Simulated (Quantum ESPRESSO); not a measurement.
# Calculated records

```
Wannier-interpolated electron–phonon scattering in MgB2 (P6/mmm)
1.0
     3.07283    0.00000    0.00000
    -1.53642    2.66115    0.00000
     0.00000    0.00000    3.53393
Mg B
1 2
Direct
  0.00000 0.00000 0.00000
  0.33333 0.66667 0.50000
  0.66667 0.33333 0.50000
# method: DFT PBE, scalar-relativistic, plane waves, PseudoDojo 0.4.1 norm-conserving pseudopotentials
# program: Quantum ESPRESSO 7.5
# settings of one run: cutoff 1142.9 eV, cold occupations, smearing width 0.2721 eV, n Wannier 12, projections Mg: s;p, B: s;p, frozen window top 5 eV over the Fermi level, coarse k mesh 9×9×6, 3×3×2 q-mesh, 9×9×6 k-mesh, fine q mesh 10×10×7, fine mesh 20×20×14, delta width 0 eV; 0 is adaptive, window 0.32 eV, temperatures (150, 200, 273, 300, 400, 500) K
# cost: 9 runs, 35 min in all on 8 MPI ranks of Intel Xeon Platinum 8223CL at 3.00GHz (Skylake/Cascade Lake), shared host (the runs of this entry)
# notes: No branch goes imaginary on this path. On the finest meshes run, MgB2 (P6/mmm) has an unconverged phonon-limited resistivity of 11.8 μΩ cm at 300 K. The resistivity rests on one fine mesh, a coarse one, and its convergence is untested: it is no result for this metal. Between 150 and 500 K the resistivity rises by a factor of 1.61, against 3.33 for a straight line through the origin; phonon scattering should fall faster than that line on cooling, so the temperature dependence is not converged. The q mesh of ph.x (3×3×2), the k mesh and smearing of the ground state (9×9×6) and EPW’s coarse k mesh (9×9×6) were not varied. Only scattering by harmonic phonons counts; impurities, grain boundaries and thermal expansion are left out.
# Wannier functions, band error: 12 functions; 4 meV r.m.s.
# resistivity at 300 K, 20×20×14: 11.8 μΩ cm, unsound
```

[The logs of pw.x and epw.x are selected lines.]

[Logs are printed without paths, hosts, clocks, repeated set-up lines and the standing remarks that a program may print on its own settings, such as how far it seeks lower states.]

[Hosts, paths, dates, database ids (printed as entryN), source tags and the programs' standing remarks are cut or masked in the printed files.]
